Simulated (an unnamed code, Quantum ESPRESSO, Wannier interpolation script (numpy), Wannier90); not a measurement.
# InSb: spin Hall conductivity from Wannier functions, part 2 of 2

Wanted: a Wannier model of InSb with spin–orbit coupling and its spin Hall conductivity.

Quantum ESPRESSO and Wannier90; PBE, plane waves, spinors with spin–orbit coupling; Wannier interpolation.

So far. Step 2 (Self-consistent run): The run, held to time reversal, converged; its Fermi energy lies at 7.95 eV on this program's zero.

### 7. Check of the interpolation

Level of this step: PBE plane-wave DFT on spinors with spin-orbit coupling, PseudoDojo norm-conserving fully relativistic potentials; Wannier interpolation (Wannier90).

Before any sum the model is held against the path.

w.win

```
(the same file with)
geninterp = true
```

On the command line:

```sh
$ OMP_NUM_THREADS=1 postw90.x w > geninterp.out
```

Output:

```text
[excerpt: banners, tables of k-points and intermediate centres left out]
                                    SYSTEM
                                    ------
                              Lattice Vectors (Ang)
                    a_1     0.000000   3.239100   3.239100
                    a_2     3.239100   0.000000   3.239100
                    a_3     3.239100   3.239100   0.000000
                   Unit Cell Volume:      67.96778  (Ang^3)
                        Reciprocal-Space Vectors (Ang^-1)
                    b_1    -0.969897   0.969897   0.969897
                    b_2     0.969897  -0.969897   0.969897
                    b_3     0.969897   0.969897  -0.969897
 *----------------------------------------------------------------------------*
 |   Site       Fractional Coordinate          Cartesian Coordinate (Ang)     |
 +----------------------------------------------------------------------------+
 | in   1   0.00000   0.00000   0.00000   |    0.00000   0.00000   0.00000    |
 | sb   1   0.25000   0.25000   0.25000   |    1.61955   1.61955   1.61955    |
 *----------------------------------------------------------------------------*
 *-------------------------------- POSTW90 -----------------------------------*
 |  Number of Wannier Functions               :                16             |
 |  Number of electrons per state             :                 1             |
 |  Scissor shift applied to conduction bands :             0.000             |
 |  Number of valence bands                   :       not defined             |
 |  Fermi energy (eV)                         :             0.000             |
 |  Output verbosity (1=low, 5=high)          :                 1             |
 |  Timing Level (1=low, 5=high)              :                 1             |
[... cut ...]
 |  Global interpolation k-points defined     :                 F             |
 *----------------------------------------------------------------------------*
 *----------------------------------------------------------------------------*
 *------------------------Generic Band Interpolation--------------------------*
 |  Compute Properties at given k-points      :                 T             |
 |  Calculate band gradients                  :                 F             |
 |  Write data into a single file             :                 T             |
 *----------------------------------------------------------------------------*
 *---------------------------------- K-MESH ----------------------------------*
 +----------------------------------------------------------------------------+
 |                    Distance to Nearest-Neighbour Shells                    |
 |                    ------------------------------------                    |
 |          Shell             Distance (Ang^-1)          Multiplicity         |
 |          -----             -----------------          ------------         |
 +----------------------------------------------------------------------------+
 | The b-vectors are chosen automatically                                     |
 | The following shells are used:                       1                     |
 +----------------------------------------------------------------------------+
 |                        Shell   # Nearest-Neighbours                        |
 |                        -----   --------------------                        |
 |                          1               8                                 |
 +----------------------------------------------------------------------------+
 | Completeness relation is fully satisfied [Eq. (B1), PRB 56, 12847 (1997)]  |
 +----------------------------------------------------------------------------+
 |                  b_k Vectors (Ang^-1) and Weights (Ang^2)                  |
 |                  ----------------------------------------                  |
 |            No.         b_k(x)      b_k(y)      b_k(z)        w_b           |
 |            ---        --------------------------------     --------        |
 +----------------------------------------------------------------------------+
 |                           b_k Directions (Ang^-1)                          |
 |                           -----------------------                          |
 |            No.           x           y           z                         |
 |            ---        --------------------------------                     |
 +----------------------------------------------------------------------------+
 Reading restart information from file w.chk :
 written on   at 19:33:38 ... done
 *---------------------------------------------------------------------------*
 |                      Generic Band Interpolation routines                  |
 *---------------------------------------------------------------------------*
 |                                All done.                                  |
 *---------------------------------------------------------------------------*
 *===========================================================================*
 *===========================================================================*
 All done: postw90 exiting
```

The job ended (1 MPI rank of Arm Neoverse V2, shared host).

Wannier model against the run's bands. Electronic bands along the path, in eV, zero at the Fermi level; # counts the bands kept:

```csv
point,#3,#4,#5,#6,#7,#8,#9,#10
Γ,-0.42,-0.42,0.00,0.00,0.00,0.00,2.44,2.44
halfway,-1.80,-1.80,-1.57,-1.57,1.33,1.33,2.29,2.29
X,-2.60,-2.60,-2.43,-2.43,1.10,1.10,1.11,1.11
halfway,-2.95,-2.86,-2.43,-2.41,1.05,1.12,1.97,2.04
U,-3.33,-3.20,-2.18,-2.18,1.12,1.21,3.42,3.58
halfway,-3.30,-3.12,-2.57,-2.53,2.68,2.93,3.52,3.64
K,-3.33,-3.20,-2.18,-2.18,1.12,1.21,3.42,3.58
halfway,-2.52,-2.38,-0.87,-0.85,1.70,1.81,3.67,3.73
Γ,-0.42,-0.42,0.00,0.00,0.00,0.00,2.44,2.44
halfway,-1.09,-1.09,-0.61,-0.61,0.63,0.63,3.37,3.37
L,-1.49,-1.49,-1.02,-1.02,0.30,0.30,3.49,3.49
```

The same for DFT:

```
point     #3     #4     #5     #6    #7    #8    #9   #10
    Γ  -0.42  -0.42   0.00   0.00  0.00  0.00  2.44  2.44
    X  -2.60  -2.60  -2.43  -2.43  1.10  1.10  1.11  1.11
    U  -3.45  -3.31  -2.17  -2.15  1.37  1.39  3.40  3.53
    K  -3.45  -3.31  -2.17  -2.15  1.37  1.39  3.40  3.53
    Γ  -0.42  -0.42   0.00   0.00  0.00  0.00  2.44  2.44
    L  -1.49  -1.49  -1.02  -1.02  0.30  0.30  3.48  3.48
```

This step gave:

- miss along the path near the Fermi energy, r.m.s.: 0.0593 eV
- miss along the path near the Fermi energy, largest: 0.2512 eV

### 8. Sums over the zone

The spin Berry curvature peaks sharply where spin–orbit coupling splits states near the Fermi energy, so the sum is repeated on finer meshes, and a temperature smooths the occupation step.

A script takes Wannier90's subspace and gauge as they are, with no iterations of its own, and reads the exact spin matrices. Pairs of states closer than 0.02 eV are damped in the spin and orbital sums (the key broadening serves the optics alone). Meshes are rounded to multiples of the Wannier mesh, and the results are averaged over the point group, which imposes its zeros and equalities. 

berry.in

```
seed = w
model = wannier90
reduce_mesh = true
fermi_energy = 7.95208
temperature = 300
threads = 2
electrons = 8
meshes = 28 28 28  56 56 56  84 84 84
outer_window = -3.2 16.59
frozen_window = -3.2 10.72
broadening = 0.2
plane = -0.5 -0.5 -0.0  1 0 0  0 1 0
plane_points = 61
node_window = 0.2
node_mesh = 14
```

On the command line:

```sh
$ python berry.py berry.in
```

Output:

```text
Wannier interpolation of Berry-phase quantities

 bands 26, functions 16, k-points 64 (4 4 4), neighbours 8
 states in the outer window: 16 to 24; frozen: 8 to 12
 subspace: Omega_I = 33.5414 A^2 [...]; least singular value of the projections 3.00e-01; [...]; share on the trial orbitals 0.9748
 total spread 51.0871 A^2
   n      centre (A)                     spread (A^2)
   1    0.0000    0.0000    0.0000     2.1464
   2    0.0000    0.0000    0.0000     2.1464
   3    0.0000    0.0000    0.0000     4.1048
   4    0.0000    0.0000    0.0000     4.1048
   5    0.0000    0.0000    0.0000     4.1055
   6    0.0000    0.0000    0.0000     4.1055
[...]
sums are averaged over 48 operations of the point group (24 with time reversal)
 Fermi level of the model for 8 electrons at 300 K: 8.0104 eV (+58 meV from the typed one)
 model ready after 1 s

 anomalous Hall conductivity at the Fermi level (S/cm)
   mesh            T = 0: yz          zx          xy    |  T: yz          zx          xy       seconds   points summed
   28   28   28          0.0         0.0         0.0  |         0.0         0.0         0.0       6.0     21952
   56   56   56          0.0         0.0         0.0  |         0.0         0.0         0.0       1.9      6656
   84   84   84          0.0         0.0         0.0  |         0.0         0.0         0.0       4.9     18304
 mesh 28 28 28: spin Hall z:xy x:yz y:zx      -1.5      -1.5      -1.5; orbital   -1044.4   -1044.4   -1044.4; Nernst   0.000   0.000   0.000
 mesh 56 56 56: spin Hall z:xy x:yz y:zx      -0.7      -0.7      -0.7; orbital   -1042.6   -1042.6   -1042.6; Nernst   0.000   0.000   0.000
 mesh 84 84 84: spin Hall z:xy x:yz y:zx      -0.3      -0.3      -0.3; orbital   -1041.9   -1041.9   -1041.9; Nernst   0.000   0.000   0.000
 largest part removed by the averaging on the shifted mesh 28 28 28 (noise of model and mesh): ahc 1, shc 9, ohc 9

 at the Fermi level, T = 300 K: states below 8.000, density of states 0.003 /eV a cell
[...]
plasma energies xx yy zz (eV):    0.146    0.146    0.146
[...]
spin Hall conductivity ((hbar/e) S/cm); rows current, columns field
   x         0.0        0.0        0.0
             0.0        0.0       -0.3
             0.0        0.3        0.0
   y         0.0        0.0        0.3
             0.0        0.0        0.0
            -0.3        0.0        0.0
   z         0.0       -0.3        0.0
             0.3        0.0        0.0
             0.0        0.0        0.0
 orbital (atom-centred) Hall conductivity ((hbar/e) S/cm); rows current, columns field
   x         0.0        0.0        0.0
             0.0        0.0    -1041.9
             0.0     1041.9        0.0
   y         0.0        0.0     1041.9
             0.0        0.0        0.0
         -1041.9        0.0        0.0
   z         0.0    -1041.9        0.0
          1041.9        0.0        0.0
             0.0        0.0        0.0
[...]
curvature map on 61 x 61 points: largest |Omega| x y z (A^2)       37.4       37.4        0.0

 touching points of neighbouring bands within 0.2 eV: 3 found (0 s; the search isn't exhaustive)
    k (fractional)              lower band  E-EF (eV)  Chern number
   0.0096   0.0096   0.0095        9      -0.033 line or unresolved
   0.0000   0.0000   0.0000        7      -0.058 line or unresolved
   0.0000   0.0000   0.0000        8      -0.058 line or unresolved

 done after 15 s
```

Wall time 15 s (2 threads); peak memory 0.12 GiB.

The model misses the run's bands near the Fermi energy by more than 50 meV r.m.s. or 400 meV, so its sums are not taken as properties.

This step gave:

- least singular value of the projections: 0.3002
- miss along the path near the Fermi energy, r.m.s.: 0.0593 eV
- miss along the path near the Fermi energy, largest: 0.2512 eV

### 9. Spin Hall conductivity by postw90

postw90 gives one component by its own formula, as a check of size and sign.

w.win

```
(the same file with)
berry = true
berry_task = shc
shc_method = qiao
berry_kmesh = 28 28 28
shc_alpha = 1
shc_beta = 2
shc_gamma = 3
kubo_adpt_smr = false
kubo_smr_fixed_en_width = 0.02
fermi_energy_min = 6.9521
fermi_energy_max = 8.9521
fermi_energy_step = 0.1
```

On the command line:

```sh
$ OMP_NUM_THREADS=1 mpirun -n 2 postw90.x w > shc.out
```

Output:

```text
[excerpt: banners, tables of k-points and intermediate centres left out]
                                    SYSTEM
                                    ------
                              Lattice Vectors (Ang)
                    a_1     0.000000   3.239100   3.239100
                    a_2     3.239100   0.000000   3.239100
                    a_3     3.239100   3.239100   0.000000
                   Unit Cell Volume:      67.96778  (Ang^3)
                        Reciprocal-Space Vectors (Ang^-1)
                    b_1    -0.969897   0.969897   0.969897
                    b_2     0.969897  -0.969897   0.969897
                    b_3     0.969897   0.969897  -0.969897
 *----------------------------------------------------------------------------*
 |   Site       Fractional Coordinate          Cartesian Coordinate (Ang)     |
 +----------------------------------------------------------------------------+
 | in   1   0.00000   0.00000   0.00000   |    0.00000   0.00000   0.00000    |
 | sb   1   0.25000   0.25000   0.25000   |    1.61955   1.61955   1.61955    |
 *----------------------------------------------------------------------------*
 *-------------------------------- POSTW90 -----------------------------------*
 |  Number of Wannier Functions               :                16             |
 |  Number of electrons per state             :                 1             |
 |  Scissor shift applied to conduction bands :             0.000             |
 |  Number of valence bands                   :       not defined             |
 |  Fermi energy     :      21 steps from    6.952 to    8.952 eV             |
 |  Output verbosity (1=low, 5=high)          :                 1             |
 |  Timing Level (1=low, 5=high)              :                 1             |
[... cut ...]
 +----------------------------------------------------------------------------+
 | Completeness relation is fully satisfied [Eq. (B1), PRB 56, 12847 (1997)]  |
 +----------------------------------------------------------------------------+
 |                  b_k Vectors (Ang^-1) and Weights (Ang^2)                  |
 |                  ----------------------------------------                  |
 |            No.         b_k(x)      b_k(y)      b_k(z)        w_b           |
 |            ---        --------------------------------     --------        |
 +----------------------------------------------------------------------------+
 |                           b_k Directions (Ang^-1)                          |
 |                           -----------------------                          |
 |            No.           x           y           z                         |
 |            ---        --------------------------------                     |
 +----------------------------------------------------------------------------+
 Reading restart information from file w.chk :
 written on   at 19:33:38 ... done
 Reading overlaps from w.mmn in get_AA_R
 Reading spin matrices from w.spn in get_SS_R : Created
 Reading spin matrices from w.spn in get_SHC_R : Created
 Reading overlaps from w.mmn in get_SHC_R
 Properties calculated in module  b e r r y
   * Spin Hall Conductivity
     Qiao's SHC (Phys.Rev.B 98.214402)
     Fermi energy scan
 Calculation started
 Interpolation grid: 28 28 28
 Using fixed smearing
       fixed smearing width    0.020 eV
 Output data files related to Spin Hall conductivity:
   * w-shc-fermiscan.dat
 All done: postw90 exiting
```

Hardware: 2 MPI ranks.

T = 0 K, mesh [28, 28, 28]. Table of spin Hall conductivity, z:xy by shift of the Fermi energy, zero at the Fermi energy typed for the model:

```
shift of the Fermi energy (eV)  spin Hall conductivity, z:xy ((hbar/e) S/cm)
                        -1.000                                           323
                        -0.900                                           352
                        -0.800                                           323
                        -0.700                                           321
                        -0.600                                           271
                        -0.500                                           450
                        -0.400                                           317
                        -0.300                                           188
                        -0.200                                          75.8
                        -0.100                                          -9.5
                         0.000                                          -125
                         0.100                                          -130
                         0.200                                          -130
                         0.300                                         -81.6
                         0.400                                          -112
                         0.500                                          -276
                         0.600                                          -188
                         0.700                                          -304
                         0.800                                          -200
                         0.900                                          -315
                         1.000                                           -95
```

The scan is centred on the Fermi energy typed for the model. At zero temperature and on this coarse mesh it is a rough check.

### 10. What came out

| Item | Value |
| --- | --- |
| Hall conductivities | none obtained |

What this shows: No Hall value is taken from this chain: the model missed its limits, as told above.

[Logs and program files are shortened in this print: banners, set-up blocks, solver, clock and traceback lines can be left out without a mark of their own.]

[Logs are printed without paths, hosts, clocks, repeated set-up lines and the standing remarks that a program may print on its own settings, such as how far it seeks lower states.]

[Hosts, paths, dates, database ids (printed as entryN), source tags and the programs' standing remarks are cut or masked in the printed files.]

[Where a cell is said to come from a database of computed structures, the database is the Materials Project.]

[Lattice constants of own cells that a recipe calls measured were typed without a cited source.]

[This study's Quantum ESPRESSO runs used version 7.5.]
